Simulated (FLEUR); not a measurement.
# MnS (Rambergite): a list in the functional, part 4 of 4

How far do the magnetic results of MnS (Rambergite) hang on the functional?

FLEUR MaX-R8.1; several functionals, all with U = 4 eV on Mn d; all-electron FLAPW, Dirac cores, scalar-relativistic bands.

So far, largest spin moment in the muffin-tin sphere (μB): step 2 (rung 1 (LDA (VWN)), start ferro ++, LDA LAPW, FLEUR) 4.70; step 6 (PBEsol LAPW) 4.72; step 7 (PBEsol LAPW, antiferromagnetic, start moments [4.5, -4.5, 0.0 …) 4.65; step 8 (revPBE LAPW) 4.74; step 9 (revPBE LAPW, antiferromagnetic, start moments [4.5, -4.5, 0.0 …) 4.67.

The database entry behind the starting cell differs from later determinations by our own check (about 0.3 % short against later determinations), so it need not match the best structure at ambient conditions.

## Step 13: Set 6 (PW91), start antiferro +-

Level of this step: PW91 with U = 4 eV on Mn d; all-electron FLAPW, Dirac cores, scalar-relativistic bands (FLEUR).

The input, inp.xml:

```
<?xml version="1.0" encoding="UTF-8" standalone="no"?>
<fleurInput fleurInputVersion="0.39">
   <comment>
      MnS
   </comment>
   <calculationSetup>
      <cutoffs Kmax="4.29" Gmax="12.9" GmaxXC="12.9" numbands="0"/>
      <scfLoop itmax="130" minDistance="0.0001" maxIterBroyd="15" imix="Anderson" alpha="0.05" precondParam="0.0" spinf="2.0" sdNocoIR="T"/>
      <coreElectrons ctail="T" frcor="F" kcrel="0" coretail_lmax="0"/>
      <xcFunctional name="pw91" relativisticCorrections="F"/>
      <magnetism jspins="2"/>
      <soc l_soc="F" theta="0.0" phi="0.0" spav="F"/>
      <expertModes spex="0" secvar="F"/>
      <geometryOptimization l_f="F" forcealpha="1.0" forcemix="BFGS" epsdisp="0.00001" epsforce="0.00001"/>
      <ldaU l_linMix="F" mixParam="0.05" spinf="1.0"/>
   </calculationSetup>
   <cell>
      <bzIntegration valenceElectrons="42.0" mode="hist" fermiSmearingEnergy="0.00293995">
         <kPointListSelection listName="default-1"/>
         <xi:include xmlns:xi="http://www.w3.org/2001/XInclude" href="kpts.xml"> </xi:include>
      </bzIntegration>
      <xi:include xmlns:xi="http://www.w3.org/2001/XInclude" href="sym.xml"> </xi:include>
      <bulkLattice scale="1.0">
         <bravaisMatrix>
            <row-1>    7.5135510713529081     0.0000000000188973     0.0000000000000000</row-1>
            <row-2>   -3.7567755356859025     6.5069261004216132     0.0000000000000000</row-2>
            <row-3>    0.0000000000000000     0.0000000000000000    12.1547184334272007</row-3>
         </bravaisMatrix>
      </bulkLattice>
   </cell>
   <atomSpecies>
      <species name="Manganese 4.500" element="Mn" atomicNumber="25">
         <mtSphere radius="2.69" gridPoints="889" logIncrement="0.014"/>
         <atomicCutoffs lmax="12" lnonsphr="8"/>
         <electronConfig flipSpins="F">
            <coreConfig>(1s1/2) (2s1/2) (2p1/2) (2p3/2)</coreConfig>
            <valenceConfig>(3s1/2) (3p1/2) (3p3/2) (4s1/2) (3d3/2) (3d5/2)</valenceConfig>
            <stateOccupation state="(3d3/2)" spinUp="1.75" spinDown="0.25"/>
            <stateOccupation state="(3d5/2)" spinUp="3.0" spinDown="0.0"/>
         </electronConfig>
         <energyParameters s="4" p="4" d="3" f="4"/>
         <ldaU l="2" U="4.0" J="0.0" l_amf="F"/>
         <lo type="SCLO" l="0" n="3" eDeriv="0"/>
         <lo type="SCLO" l="1" n="3" eDeriv="0"/>
      </species>
      <species name="Manganese -4.500" element="Mn" atomicNumber="25">
         <mtSphere radius="2.69" gridPoints="889" logIncrement="0.014"/>
         <atomicCutoffs lmax="12" lnonsphr="8"/>
         <electronConfig flipSpins="F">
            <coreConfig>(1s1/2) (2s1/2) (2p1/2) (2p3/2)</coreConfig>
            <valenceConfig>(3s1/2) (3p1/2) (3p3/2) (4s1/2) (3d3/2) (3d5/2)</valenceConfig>
            <stateOccupation state="(3d3/2)" spinUp="0.25" spinDown="1.75"/>
            <stateOccupation state="(3d5/2)" spinUp="0.0" spinDown="3.0"/>
         </electronConfig>
         <energyParameters s="4" p="4" d="3" f="4"/>
         <ldaU l="2" U="4.0" J="0.0" l_amf="F"/>
         <lo type="SCLO" l="0" n="3" eDeriv="0"/>
         <lo type="SCLO" l="1" n="3" eDeriv="0"/>
      </species>
      <species name="Sulfur (S)" element="S" atomicNumber="16">
         <mtSphere radius="1.75" gridPoints="579" logIncrement="0.02"/>
         <atomicCutoffs lmax="12" lnonsphr="8"/>
         <electronConfig flipSpins="F">
            <coreConfig>(1s1/2) (2s1/2) (2p1/2) (2p3/2)</coreConfig>
            <valenceConfig>(3s1/2) (3p1/2) (3p3/2)</valenceConfig>
            <stateOccupation state="(3p1/2)" spinUp="0.666667" spinDown="0.666667"/>
            <stateOccupation state="(3p3/2)" spinUp="1.333333" spinDown="1.333333"/>
         </electronConfig>
         <energyParameters s="3" p="3" d="3" f="4"/>
      </species>
   </atomSpecies>
   <atomGroups>
      <atomGroup species="Manganese 4.500">
         <relPos label="                   1">1.000/3.000 -1.000/3.000 .0000000000</relPos>
         <force calculate="T" relaxXYZ="TTT"/>
      </atomGroup>
      <atomGroup species="Manganese -4.500">
         <relPos label="                   2">-1.000/3.000 1.000/3.000 1.000/2.000</relPos>
         <force calculate="T" relaxXYZ="TTT"/>
      </atomGroup>
      <atomGroup species="Sulfur (S)">
         <relPos label="                   3">1.000/3.000 -1.000/3.000 .3850000000</relPos>
         <force calculate="T" relaxXYZ="TTT"/>
      </atomGroup>
      <atomGroup species="Sulfur (S)">
         <relPos label="                   4">-1.000/3.000 1.000/3.000 -.1150000000</relPos>
         <force calculate="T" relaxXYZ="TTT"/>
      </atomGroup>
   </atomGroups>
   <output dos="F" band="F" slice="F">
      <bandDOS minEnergy="-.5*Htr" maxEnergy="0.5*Htr" sigma="0.015" storeEVData="T"/>
      <plotting iplot="0" polar="F">
         <plot TwoD="T" vec1="  1.0  0.0  0.0" vec2="  0.0  1.0  0.0" vec3="  0.0  0.0  1.0" zero="  0.0  0.0  0.0" file="plot"/>
      </plotting>
      <moessbauerParams electricFieldGradient="F" isomerShift="F" coreHyperfine="F" valenceHyperfine="F"/>
   </output>
</fleurInput>
```

The input, crystal.txt:

```
MnS
&input film=F cartesian=F /
3.97599999997  0.00000000001  0.00000000000
-1.98799999999  3.44331700542  0.00000000000
0.00000000000  0.00000000000  6.43200000000
1.8897261246
1.0 1.0 1.0

4
25 0.33333333333  0.66666666667  0.00000000000 : 4.500
25 0.66666666667  0.33333333333  0.50000000000 : -4.500
16 0.33333333333  0.66666666667  0.38500000000
16 0.66666666667  0.33333333333  0.88500000000

&kpt div1=6 div2=6 div3=6 gamma=T /
```

Started as:

```console
> OMP_NUM_THREADS=1 inpgen -f crystal.txt > inpgen.log  # inp.xml is then edited as shown
> OMP_NUM_THREADS=1 mpirun -n 2 fleur_MPI > fleur.log
```

The program printed:

```text
[banner, memory and clock lines left out]
Welcome to FLEUR        (www.flapw.de)
      MaX-Release 8.1          (www.max-centre.eu)

 ========== k-point set info ==========
 Selected k-point list: default-1
 k-point list type: mesh
 6 x 6 x 6
 Number of k points: 34

 [... set-up left out ...]
 no density matrix found ... skipping LDA+U
 Reset of history
 Iteration:     1   Distance:       8.88655180 me/bohr^3
 Iteration:     2   Distance:       8.47209405 me/bohr^3
 Iteration:     3   Distance:       7.79398607 me/bohr^3
 Iteration:     4   Distance:       4.11623674 me/bohr^3
[...]
[... left out ...]
            <freeEnergy value="-3116.6764911042"/>
            <extrapolationTo0K value="-3116.6764911042"/>
         </totalEnergy>
         [... left out ...]
         <ldaUDensityMatrixConvergence>
            <distance spin="1" distance="0.075526"/>
            <distance spin="2" distance="0.075356"/>
         </ldaUDensityMatrixConvergence>
         <densityConvergence units="me/bohr^3">
            <chargeDensity spin="1" distance="2.6444881154"/>
            <chargeDensity spin="2" distance="2.6444188681"/>
            <overallChargeDensity distance="4.1162367360"/>
            <spinDensity distance="3.3210137334"/>
         </densityConvergence>
      </iteration>
```

Run time: 88 s. Hardware: 2 MPI ranks of Arm Neoverse V2, shared host; peak memory 0.26 GiB.

The run was cut off at its time limit.

## Step 14: Side by side

List, by row:

```
set  functional  state from the first start  state from the second start  second less first (meV a seeded atom)  moment, first (μB)  moment, second (μB)  CPU time (s), all starts
   1   LDA (VWN)               ferromagnetic            antiferromagnetic                                 -53.03               4.699                4.622                      1135
   2         PBE               ferromagnetic            antiferromagnetic                                  -52.5               4.728                4.656                      1310
   3      PBEsol               ferromagnetic            antiferromagnetic                                 -49.46               4.724                4.651                      1355
   4      revPBE               ferromagnetic            antiferromagnetic                                 -49.16               4.739                 4.67                      1370
```

## Step 15: Outcome

```
range of the moment in the table, second start : 4.62 to 4.67 μB
range of CPU time                              : 19 min to 23 min
range of the energy difference                 : -53.0 to -49.2 meV a seeded atom
```

In words: For the second start the functionals, all with the same U, give moments from 4.62 to 4.67 μB and energy differences from -53.0 to -49.2 meV a seeded atom, so the choice is one of physics, not of convergence; all use the same cell, so differences in their own lattice constants don't enter. The second start ends lower on every set. Sets 5 and 6 gave no pair of finished runs and are missing from the table. Differences are of free energies, so a wide smearing enters them.

[Logs and program files are shortened in this print: banners, set-up blocks, solver, clock and traceback lines can be left out without a mark of their own.]

[Logs are printed without paths, hosts, clocks, repeated set-up lines and the standing remarks that a program may print on its own settings, such as how far it seeks lower states.]

[Hosts, paths, dates, database ids (printed as entryN), source tags and the programs' standing remarks are cut or masked in the printed files.]

[Where a cell is said to come from a database of computed structures, the database is the Materials Project.]
